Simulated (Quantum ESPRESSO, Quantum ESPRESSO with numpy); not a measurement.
# CdF2: band edges, effective masses and transport, part 6 of 6

Aim: where do the bands of CdF2 have their extrema, how heavy are electrons and holes, and what Seebeck coefficient follows?

Quantum ESPRESSO 7.5; DFT LDA, scalar-relativistic, plane waves, GBRV ultrasoft pseudopotentials.

So far. Step 4 (Ground state): At this level the gap is 2.93 eV on the k-mesh of the self-consistent run, which can miss the band edges. Step 6 (Bands along a path): The path shows an indirect gap of 2.91 eV (valence top at W, conduction bottom at Γ). The least direct gap is 3.30 eV. The relaxed cell has a = 5.307 Å (conventional setting).

## (9) Curvature at the band edges

The curvature is taken from levels at small steps around each extremum, in 13 directions and at two step lengths.

bands.in reads:

```
&control
  verbosity = 'high'
   calculation = 'bands'
   prefix = 'x'
   outdir = './tmp'
   pseudo_dir = './pseudo'
/
&system
  nbnd = 22
   ibrav = 0
   nat = 3
   ntyp = 2
   ecutwfc = 45.0
   ecutrho = 270.0
   occupations = 'fixed'
/
&electrons
  diago_full_acc = .true.
  diago_thr_init = 1.0d-9
   conv_thr = 1.0d-12
   mixing_beta = 0.7
   electron_maxstep = 100
/
ATOMIC_SPECIES
 Cd    112.4140  Cd.upf
 F      18.9984  F.upf
CELL_PARAMETERS angstrom
     0.000000000    2.653749197    2.653749197
     2.653749197    0.000000000    2.653749197
     2.653749197    2.653749197    0.000000000
ATOMIC_POSITIONS crystal
 Cd     0.000000000   0.000000000   0.000000000
 F      0.250000000   0.250000000   0.250000000
 F      0.750000000   0.750000000   0.750000000
K_POINTS crystal
 159
   0.000000000  0.000000000  0.000000000 1
   0.000000000  0.003378858  0.003378858 1
   0.003378858  0.000000000  0.003378858 1
   0.003378858  0.003378858  0.000000000 1
   0.002389214  0.002389214  0.004778427 1
  -0.002389214  0.002389214  0.000000000 1
   0.002389214  0.004778427  0.002389214 1
  -0.002389214  0.000000000  0.002389214 1
      [... 151 more points cut here ...]
```

Started as:

```console
OMP_NUM_THREADS=1 mpirun -n 4 pw.x -nk 4 -in bands.in > bands.out
```

The log of the run:

```text
[banner, memory and clock lines left out]
Program PWSCF v.7.5

     Atomic positions and unit cell read from directory:
     ./tmp/x.save/

     Message from routine setup:
     using ibrav=0 with symmetry is DISCOURAGED, use correct ibrav instead

     G-vector sticks info

     bravais-lattice index     =            0
     lattice parameter (alat)  =       7.0921  a.u.
     unit-cell volume          =     252.2355 (a.u.)^3
     number of atoms/cell      =            3
     number of atomic types    =            2
     number of electrons       =        26.00
     number of Kohn-Sham states=           22
     kinetic-energy cutoff     =      45.0000  Ry
     charge density cutoff     =     270.0000  Ry
     Exchange-correlation=  SLA  PZ   NOGX NOGC
                           (   1   1   0   0   0   0   0)

     celldm(1)=   7.092082  celldm(2)=   0.000000  celldm(3)=   0.000000
     celldm(4)=   0.000000  celldm(5)=   0.000000  celldm(6)=   0.000000

     crystal axes: (cart. coord. in units of alat)
               a(1) = (   0.000000   0.707107   0.707107 )
               a(2) = (   0.707107   0.000000   0.707107 )
               a(3) = (   0.707107   0.707107   0.000000 )

     reciprocal axes: (cart. coord. in units 2 pi/alat)
               b(1) = ( -0.707107  0.707107  0.707107 )
               b(2) = (  0.707107 -0.707107  0.707107 )
               b(3) = (  0.707107  0.707107 -0.707107 )

     PseudoPot. # 1 for Cd read from file:
     ./pseudo/Cd.upf
     Pseudo is Ultrasoft + core correction, Zval = 12.0
     Using radial grid of  889 points,  6 beta functions with:
                l(1) =   0
                l(2) =   0
                l(3) =   1
                l(4) =   1
                l(5) =   2
                l(6) =   2
     Q(r) pseudized with  6 coefficients,  rinner =    1.000   1.000   1.000
                                                       1.000   1.000

     PseudoPot. # 2 for F  read from file:
     ./pseudo/F.upf
     Pseudo is Ultrasoft, Zval =  7.0
     Using radial grid of  799 points,  4 beta functions with:
                l(1) =   0
                l(2) =   0
                l(3) =   1
                l(4) =   1
     Q(r) pseudized with  8 coefficients,  rinner =    0.950   0.950   0.950

     atomic species   valence    mass     pseudopotential
     Cd               12.00   112.41400     Cd( 1.00)
     F                 7.00    18.99840     F ( 1.00)

     48 Sym. Ops., with inversion, found

   Cartesian axes

     site n.     atom                  positions (alat units)
         1        Cd     tau(   1) = (   0.0000000   0.0000000   0.0000000  )
         2        F      tau(   2) = (   0.3535534   0.3535534   0.3535534  )
         3        F      tau(   3) = (   1.0606602   1.0606602   1.0606602  )

   Crystallographic axes

     site n.     atom                  positions (cryst. coord.)
         1        Cd     tau(   1) = (  0.0000000  0.0000000  0.0000000  )
         2        F      tau(   2) = (  0.2500000  0.2500000  0.2500000  )
         3        F      tau(   3) = (  0.7500000  0.7500000  0.7500000  )

     number of k points=   159
                       cart. coord. in units 2pi/alat
        k(    1) = (   0.0000000   0.0000000   0.0000000), wk =   0.0125786
        k(    2) = (   0.0047784  -0.0000000   0.0000000), wk =   0.0125786
        k(    3) = (  -0.0000000   0.0047784   0.0000000), wk =   0.0125786
        k(    4) = (   0.0000000  -0.0000000   0.0047784), wk =   0.0125786
        k(    5) = (   0.0033789   0.0033789   0.0000000), wk =   0.0125786
        k(    6) = (   0.0033789  -0.0033789   0.0000000), wk =   0.0125786
        [...]

                       cryst. coord.
        k(    1) = (   0.0000000   0.0000000   0.0000000), wk =   0.0125786
        k(    2) = (   0.0000000   0.0033789   0.0033789), wk =   0.0125786
        k(    3) = (   0.0033789   0.0000000   0.0033789), wk =   0.0125786
        k(    4) = (   0.0033789   0.0033789   0.0000000), wk =   0.0125786
        k(    5) = (   0.0023892   0.0023892   0.0047784), wk =   0.0125786
        k(    6) = (  -0.0023892   0.0023892   0.0000000), wk =   0.0125786
        [...]

     Dense  grid:    18883 G-vectors     FFT dimensions: (  40,  40,  40)

     Smooth grid:    10177 G-vectors     FFT dimensions: (  32,  32,  32)

     Dynamical RAM for                 wfc:       0.43 MB

     Dynamical RAM for     wfc (w. buffer):       0.43 MB

     Dynamical RAM for           str. fact:       0.58 MB

     Dynamical RAM for           local pot:       0.00 MB

     Dynamical RAM for          nlocal pot:       0.67 MB

     Dynamical RAM for                qrad:       2.64 MB

     Dynamical RAM for          rho,v,vnew:       2.33 MB

     Dynamical RAM for           G-vectors:       1.16 MB

     Dynamical RAM for          h,s,v(r/c):       0.09 MB

     Dynamical RAM for          <psi|beta>:       0.01 MB

     Dynamical RAM for                 psi:       0.86 MB

     Dynamical RAM for                hpsi:       0.86 MB

     Dynamical RAM for                spsi:       0.86 MB

     Dynamical RAM for      wfcinit/wfcrot:       0.87 MB

     Dynamical RAM for           addusdens:      13.76 MB

     The potential is recalculated from file :
     ./tmp/x.save/charge-density

     negative rho (up, down):  2.076E-02 0.000E+00
     Starting wfcs are   17 randomized atomic wfcs +    5 random wfcs

     Band Structure Calculation
     Davidson diagonalization with overlap

     Computing kpt #:     1  of    40 on this pool

     Computing kpt #:     2  of    40 on this pool

     Computing kpt #:     3  of    40 on this pool

     Computing kpt #:     4  of    40 on this pool

     Computing kpt #:     5  of    40 on this pool

     Computing kpt #:     6  of    40 on this pool

     Computing kpt #:     7  of    40 on this pool

     Computing kpt #:     8  of    40 on this pool

     Computing kpt #:     9  of    40 on this pool

     Computing kpt #:    10  of    40 on this pool

     Computing kpt #:    11  of    40 on this pool

     Computing kpt #:    12  of    40 on this pool

     Computing kpt #:    13  of    40 on this pool

     Computing kpt #:    14  of    40 on this pool

     Computing kpt #:    15  of    40 on this pool

     Computing kpt #:    16  of    40 on this pool

[...]
Computing kpt #:    33  of    40 on this pool

     Computing kpt #:    34  of    40 on this pool
     c_bands:  2 eigenvalues not converged

     Computing kpt #:    35  of    40 on this pool
     c_bands:  1 eigenvalues not converged

     Computing kpt #:    36  of    40 on this pool

     Computing kpt #:    37  of    40 on this pool

     Computing kpt #:    38  of    40 on this pool

     Computing kpt #:    39  of    40 on this pool

     Computing kpt #:    40  of    40 on this pool

     ethr =  1.00E-09,  avg # of iterations = 54.6

     End of band structure calculation

          k = 0.0000 0.0000 0.0000 (  1243 PWs)   bands (ev):

   -15.7672 -14.4531  -0.7940  -0.7940  -0.7940   0.7128   0.7128   3.8320
     3.8320   3.8320   4.6028   4.6028   4.6028   7.9056  17.4604  17.4604
    17.4604  22.4668  24.9564  24.9564  28.7026  28.7026

          k = 0.0048-0.0000 0.0000 (  1243 PWs)   bands (ev):

   -15.7671 -14.4532  -0.7939  -0.7939  -0.7938   0.7127   0.7128   3.8314
     3.8318   3.8318   4.6028   4.6028   4.6028   7.9063  17.4595  17.4606
    17.4606  22.4681  24.9553  24.9565  28.7021  28.7028

          k =-0.0000 0.0048 0.0000 (  1243 PWs)   bands (ev):

   -15.7671 -14.4532  -0.7939  -0.7939  -0.7938   0.7127   0.7128   3.8314
     3.8318   3.8318   4.6028   4.6028   4.6028   7.9063  17.4595  17.4606
    17.4606  22.4681  24.9553  24.9565  28.7021  28.7028

          k = 0.0000-0.0000 0.0048 (  1243 PWs)   bands (ev):

   -15.7671 -14.4532  -0.7939  -0.7939  -0.7938   0.7127   0.7128   3.8314
     3.8318   3.8318   4.6028   4.6028   4.6028   7.9063  17.4595  17.4606
    17.4606  22.4681  24.9553  24.9565  28.7021  28.7028

     [... levels at further points cut ...]
          k = 0.0103-0.0103-0.0103 (  1249 PWs)   bands (ev):

   -15.7663 -14.4539  -0.7930  -0.7930  -0.7913   0.7124   0.7124   3.8231
     3.8308   3.8308   4.6017   4.6026   4.6026   7.9150  17.4476  17.4640
    17.4640  22.4854  24.9492  24.9492  28.7007  28.7019

     XML data file, pseudopotentials, collected wavefunctions
```

It took 13 s on 4 MPI ranks of Arm Neoverse V2, shared host; peak memory 0.09 GiB.

This step gave:

| Property | Result |
| --- | --- |
| gap | 2.913 eV |
| least direct gap at the extrema | 3.303 eV |

Principal masses from central differences at 0.008 and 0.03 1/Å; none where several bands meet, where no mass tensor could be fitted or where the gap at the point is too small for a parabola; 0.04 and 0.08 1/Å away from Γ, extrapolated to zero step, since the plane-wave count jumps with k. Band extrema:

| band | point | k1 | k2 | k3 | valleys in the zone | degeneracy | E - E_VBM (eV) | direct gap there (eV) | m1 (m_e) | m2 (m_e) | m3 (m_e) | DOS mass of one valley (m_e) | conductivity mass (m_e) | non-parabolicity (1/eV) |
| --- | --- | --- | --- | --- | --- | --- | --- | --- | --- | --- | --- | --- | --- | --- |
| conduction | Γ | 0 | 0 | 0 | 1 | 1 | 2.913 | 3.303 | 0.366 | 0.366 | 0.366 | 0.366 | 0.366 | - |
| valence | W | 0.25 | -0.5 | -0.25 | 6 | 1 | 0 | 8.149 | 2.18 | 2.18 | 6.41 | 3.13 | 2.8 | - |
| valence | Γ | 0 | 0 | 0 | 1 | 3 | -0.3903 | 3.303 | - | - | - | - | - | - |

Cartesian directions of the cell. Directional masses, by row:

| band | point | branch from the edge | offset from the edge (eV) | m along 100 (m_e) | m along 010 (m_e) | m along 001 (m_e) | m along 110 (m_e) | m along 101 (m_e) | m along 011 (m_e) | m along 111 (m_e) |
| --- | --- | --- | --- | --- | --- | --- | --- | --- | --- | --- |
| conduction | Γ | 1 | 0 | 0.366 | 0.366 | 0.366 | 0.366 | 0.366 | 0.366 | 0.366 |
| valence | W | 1 | 0 | 2.19 | 6.41 | 2.19 | 3.26 | 2.18 | 3.26 | 2.8 |
| valence | Γ | 1 | 0 | 14.3 | 14.3 | 14.3 | - | - | - | 14.1 |
| valence | Γ | 2 | 0 | 5.06 | 5.06 | 5.06 | 4.86 | 4.86 | 4.86 | 14.1 |
| valence | Γ | 3 | 0 | 5.06 | 5.06 | 5.06 | 3.87 | 3.87 | 3.87 | 3.01 |

Band alignment, in eV, zero at the valence-band maximum:

|  | energy (eV) |
| --- | --- |
| conduction Γ | 2.91 |
| valence W | 0.00 |
| valence Γ | -0.39 |
| valence Γ | -0.39 |
| valence Γ | -0.39 |

The refined gap is 2.913 eV, 22 meV under the value on the ground-state mesh, which misses an extremum.

## (10) Transport from the interpolated bands

Boltzmann transport with one relaxation time: doping only moves the chemical potential, and τ drops out of the Seebeck and Hall coefficients.

This step: DFT LDA, scalar-relativistic, plane waves, GBRV ultrasoft pseudopotentials (Quantum ESPRESSO with numpy post-processing).

This step gave:

```yaml
hole_density_of_states_mass_at_300_k: 11.2 m_e, all valleys
electron_density_of_states_mass_at_300_k: 0.368 m_e, all valleys; rough where light
gap_used: 2.913 eV
```

Rigid bands, constant relaxation time; rows that the mesh does not resolve are left out; x, y and z agree. Transport, by row, the first 40 of 47 rows:

| T (K) | doping (cm^-3, + holes) | mu - E_VBM (eV) | S x (uV/K) | sigma/tau x (1/(Ω m s)) | kappa_e/tau x (W/(m K s)) | S² sigma/tau x (W/(m K² s)) | R_H, B along z (cm³/C) | Lorenz number (1e-8 V²/K²) | conductivity mass (m_e) | minority/majority carriers | mean S with tau ~ 1/DOS (uV/K) |
| --- | --- | --- | --- | --- | --- | --- | --- | --- | --- | --- | --- |
| 300 | -1.00e21 | 3.761 | -12.9 | 5.70e19 | 4.18e14 | 9.54e9 | -0.00624 | 2.44 | 0.494 | 6.10e-64 | -4.5 |
| 300 | -3.00e20 | 3.323 | -26.2 | 1.98e19 | 1.43e14 | 1.36e10 | -0.0208 | 2.41 | 0.427 | 4.70e-56 | -12.7 |
| 300 | -1.00e20 | 3.116 | -52.1 | 7.08e18 | 4.94e13 | 1.92e10 | -0.0625 | 2.33 | 0.398 | 4.30e-52 | -28.9 |
| 300 | -3.00e19 | 3 | -105.7 | 2.20e18 | 1.41e13 | 2.46e10 | -0.208 | 2.13 | 0.383 | 1.30e-49 | -72.7 |
| 300 | -1.00e19 | 2.943 | -178.7 | 7.48e17 | 4.41e12 | 2.39e10 | -0.622 | 1.96 | 0.377 | 3.40e-48 | -132.6 |
| 300 | -3.00e18 | 2.901 | -273.8 | 2.26e17 | 1.27e12 | 1.69e10 | -2.07 | 1.88 | 0.374 | 5.80e-47 | -220.7 |
| 300 | -1.00e18 | 2.87 | -365.9 | 7.54e16 | 4.18e11 | 1.01e10 | -6.21 | 1.85 | 0.374 | 5.90e-46 | -310.6 |
| 300 | -1.00e17 | 2.809 | -563.1 | 7.54e15 | 4.16e10 | 2.39e9 | -62.2 | 1.84 | 0.374 | 6.20e-44 | -506.9 |
| 300 | 1.00e17 | 0.2366 | 1000 | 9.03e14 | 4.51e9 | 9.04e8 | 54 | 1.66 | 3.12 | 6.20e-44 | 945.1 |
| 300 | 1.00e18 | 0.1771 | 801.8 | 9.03e15 | 4.51e10 | 5.81e9 | 5.4 | 1.66 | 3.12 | 6.20e-46 | 746.7 |
| 300 | 3.00e18 | 0.1487 | 707.2 | 2.71e16 | 1.35e11 | 1.36e10 | 1.8 | 1.66 | 3.12 | 6.90e-47 | 652.1 |
| 300 | 1.00e19 | 0.1175 | 603.5 | 9.03e16 | 4.51e11 | 3.29e10 | 0.54 | 1.66 | 3.12 | 6.20e-48 | 548.4 |
| 300 | 3.00e19 | 0.0889 | 509 | 2.71e17 | 1.35e12 | 7.01e10 | 0.18 | 1.66 | 3.12 | 6.80e-49 | 454 |
| 300 | 1.00e20 | 0.0571 | 405.8 | 9.01e17 | 4.51e12 | 1.48e11 | 0.054 | 1.67 | 3.13 | 6.00e-50 | 351.2 |
| 300 | 3.00e20 | 0.0269 | 312.9 | 2.69e18 | 1.35e13 | 2.63e11 | 0.018 | 1.68 | 3.14 | 6.20e-51 | 259.1 |
| 300 | 1.00e21 | -0.0102 | 214.7 | 8.79e18 | 4.48e13 | 4.05e11 | 0.00536 | 1.7 | 3.21 | 4.40e-52 | 163.9 |
| 600 | -1.00e21 | 3.758 | -25.2 | 5.69e19 | 8.24e14 | 3.62e10 | -0.00624 | 2.41 | 0.495 | 8.00e-32 | -10.7 |
| 600 | -3.00e20 | 3.318 | -51.7 | 1.96e19 | 2.74e14 | 5.25e10 | -0.0208 | 2.32 | 0.43 | 1.30e-27 | -28.6 |
| 600 | -1.00e20 | 3.105 | -98.4 | 6.99e18 | 9.02e13 | 6.77e10 | -0.0625 | 2.15 | 0.403 | 2.50e-25 | -62.8 |
| 600 | -3.00e19 | 2.976 | -175.9 | 2.16e18 | 2.56e13 | 6.70e10 | -0.208 | 1.97 | 0.391 | 1.00e-23 | -130.8 |
| 600 | -1.00e19 | 2.898 | -261.5 | 7.29e17 | 8.27e12 | 4.99e10 | -0.624 | 1.89 | 0.386 | 1.30e-22 | -211 |
| 600 | -3.00e18 | 2.828 | -361.8 | 2.20e17 | 2.45e12 | 2.88e10 | -2.08 | 1.86 | 0.385 | 1.70e-21 | -308.9 |
| 600 | -1.00e18 | 2.769 | -455.5 | 7.33e16 | 8.12e11 | 1.52e10 | -6.24 | 1.84 | 0.384 | 1.60e-20 | -401.8 |
| 600 | -1.00e17 | 2.649 | -653.5 | 7.34e15 | 8.10e10 | 3.13e9 | -62.4 | 1.84 | 0.384 | 1.70e-18 | -599.4 |
| 600 | 1.00e17 | 0.5324 | 1076 | 7.28e14 | 5.56e9 | 8.43e8 | 61.7 | 1.27 | 3.87 | 1.70e-18 | 1031 |
| 600 | 1.00e18 | 0.4134 | 878 | 7.28e15 | 5.56e10 | 5.61e9 | 6.17 | 1.27 | 3.87 | 1.70e-20 | 832.4 |
| 600 | 3.00e18 | 0.3566 | 783.3 | 2.18e16 | 1.67e11 | 1.34e10 | 2.06 | 1.27 | 3.87 | 1.80e-21 | 737.7 |
| 600 | 1.00e19 | 0.2943 | 679.6 | 7.27e16 | 5.56e11 | 3.36e10 | 0.617 | 1.27 | 3.87 | 1.70e-22 | 634 |
| 600 | 3.00e19 | 0.2374 | 585 | 2.18e17 | 1.67e12 | 7.46e10 | 0.206 | 1.27 | 3.88 | 1.80e-23 | 539.4 |
| 600 | 1.00e20 | 0.1747 | 481.3 | 7.26e17 | 5.55e12 | 1.68e11 | 0.0618 | 1.28 | 3.88 | 1.60e-24 | 435.9 |
| 600 | 3.00e20 | 0.1168 | 387 | 2.17e18 | 1.66e13 | 3.24e11 | 0.0207 | 1.28 | 3.9 | 1.80e-25 | 342 |
| 600 | 1.00e21 | 0.0508 | 284.5 | 7.09e18 | 5.51e13 | 5.74e11 | 0.00626 | 1.3 | 3.98 | 1.50e-26 | 240.8 |
| 900 | -3.00e20 | 3.308 | -76 | 1.95e19 | 3.90e14 | 1.12e11 | -0.0208 | 2.22 | 0.434 | 5.80e-18 | -44.3 |
| 900 | -1.00e20 | 3.086 | -136.2 | 6.88e18 | 1.26e14 | 1.28e11 | -0.0625 | 2.04 | 0.409 | 3.00e-16 | -93.7 |
| 900 | -3.00e19 | 2.937 | -223.7 | 2.12e18 | 3.65e13 | 1.06e11 | -0.208 | 1.91 | 0.399 | 6.90e-15 | -174 |
| 900 | -1.00e19 | 2.835 | -313.1 | 7.12e17 | 1.19e13 | 6.98e10 | -0.625 | 1.86 | 0.396 | 7.80e-14 | -260.5 |
| 900 | -3.00e18 | 2.735 | -414.9 | 2.14e17 | 3.56e12 | 3.69e10 | -2.08 | 1.85 | 0.394 | 9.30e-13 | -361.1 |
| 900 | -1.00e18 | 2.648 | -509.1 | 7.15e16 | 1.18e12 | 1.85e10 | -6.25 | 1.84 | 0.394 | 8.60e-12 | -454.8 |
| 900 | -1.00e17 | 2.469 | -707.2 | 7.15e15 | 1.18e11 | 3.58e9 | -62.5 | 1.84 | 0.394 | 8.70e-10 | -652.8 |
| 900 | 1.00e17 | 0.8507 | 1118 | 5.81e14 | 6.26e9 | 7.26e8 | 74.4 | 1.2 | 4.85 | 8.70e-10 | - |

Mean of the diagonal. The Seebeck coefficient by p-type doping:

| p-type doping (cm^-3) | 300 K (μV/K) | 600 K (μV/K) | 900 K (μV/K) |
| --- | --- | --- | --- |
| 1.0e17 | 1000 | 1076 | 1118 |
| 1.0e18 | 802 | 878 | 920 |
| 3.0e18 | 707 | 783 | 825 |
| 1.0e19 | 604 | 680 | 722 |
| 3.0e19 | 509 | 585 | 627 |
| 1.0e20 | 406 | 481 | 523 |
| 3.0e20 | 313 | 387 | 429 |
| 1.0e21 | 215 | 284 | 326 |

The density of states has structure finer than the step of the table below, so its rows give means over 0.25 eV, whole bins alone (the curve runs from -1.5 to 4.4 eV). Peaks (eV: height): -0.440: 14.7, -0.400: 13.6.

The density of states by energy, zero at the valence-band maximum; means over each step:

energy (eV), density of states (states/eV/cell) and a bar:
```
    -1.25        1.8 #######
    -1.00        1.2 ####
    -0.75        2.2 ########
    -0.50        8.2 ##############################
    -0.25        6.7 ########################
     0.00        1.3 #####
     0.25        0.0 
     0.50        0.0 
     0.75        0.0 
     1.00        0.0 
     1.25        0.0 
     1.50        0.0 
     1.75        0.0 
     2.00        0.0 
     2.25        0.0 
     2.50        0.0 
     2.75        0.0 
     3.00        0.0 
     3.25        0.0 
     3.50        0.1 
     3.75        0.1 
     4.00        0.1 
     4.25        0.1
```

Settings: bands on 18×18×18 points, 1247 star functions (5 a point), sums on 108×108×108; no shift of the gap.

The thermal density-of-states mass of electrons, 0.37 mₑ, agrees with 0.37 mₑ from the curvature and the valley count.

## (11) What came out

| Quantity | Value |
| --- | --- |
| gap | 2.913 eV, indirect |
| valence-band maximum | W |
| conduction-band minimum | Γ |
| electron masses (mₑ) | 0.366, 0.366, 0.366 |
| hole masses (mₑ) | 2.18, 2.18, 6.41 |
| hole valleys | 6 |
| Seebeck coefficient at 300 K, n-type 1e19 cm⁻³ (x, y, z) | -179, -179, -179 µV/K |
| Seebeck coefficient at 300 K, p-type 1e19 cm⁻³ (x, y, z) | 604, 604, 604 µV/K |

**Reading.** CdF2 has an indirect gap of 2.91 eV at this level, from W to Γ, with conductivity masses of 0.37 mₑ (from the curvature) for electrons and 2.8 mₑ for holes. The conduction valley is nearly isotropic. At 1e20 cm⁻³ and 300 K the power factor over τ is larger for holes, by a factor of 7.7; equal relaxation times are assumed, which favours heavy bands. Between 1e17 and 1e18 cm⁻³ the Seebeck coefficient of holes falls by 198 µV/K, the (k/e) ln 10 = 198 µV/K a decade of a non-degenerate gas. Semilocal functionals usually give gaps that are too small, and light masses that are too light along with them. Spin–orbit coupling is left out, which can shift and split bands of the heavier elements.

[Launcher and loader lines and one remark on files are left out of these logs.]

[Logs are printed without paths, hosts, clocks, repeated set-up lines and the standing remarks that a program may print on its own settings, such as how far it seeks lower states.]

[Hosts, paths, dates, database ids (printed as entryN), source tags and the programs' standing remarks are cut or masked in the printed files.]
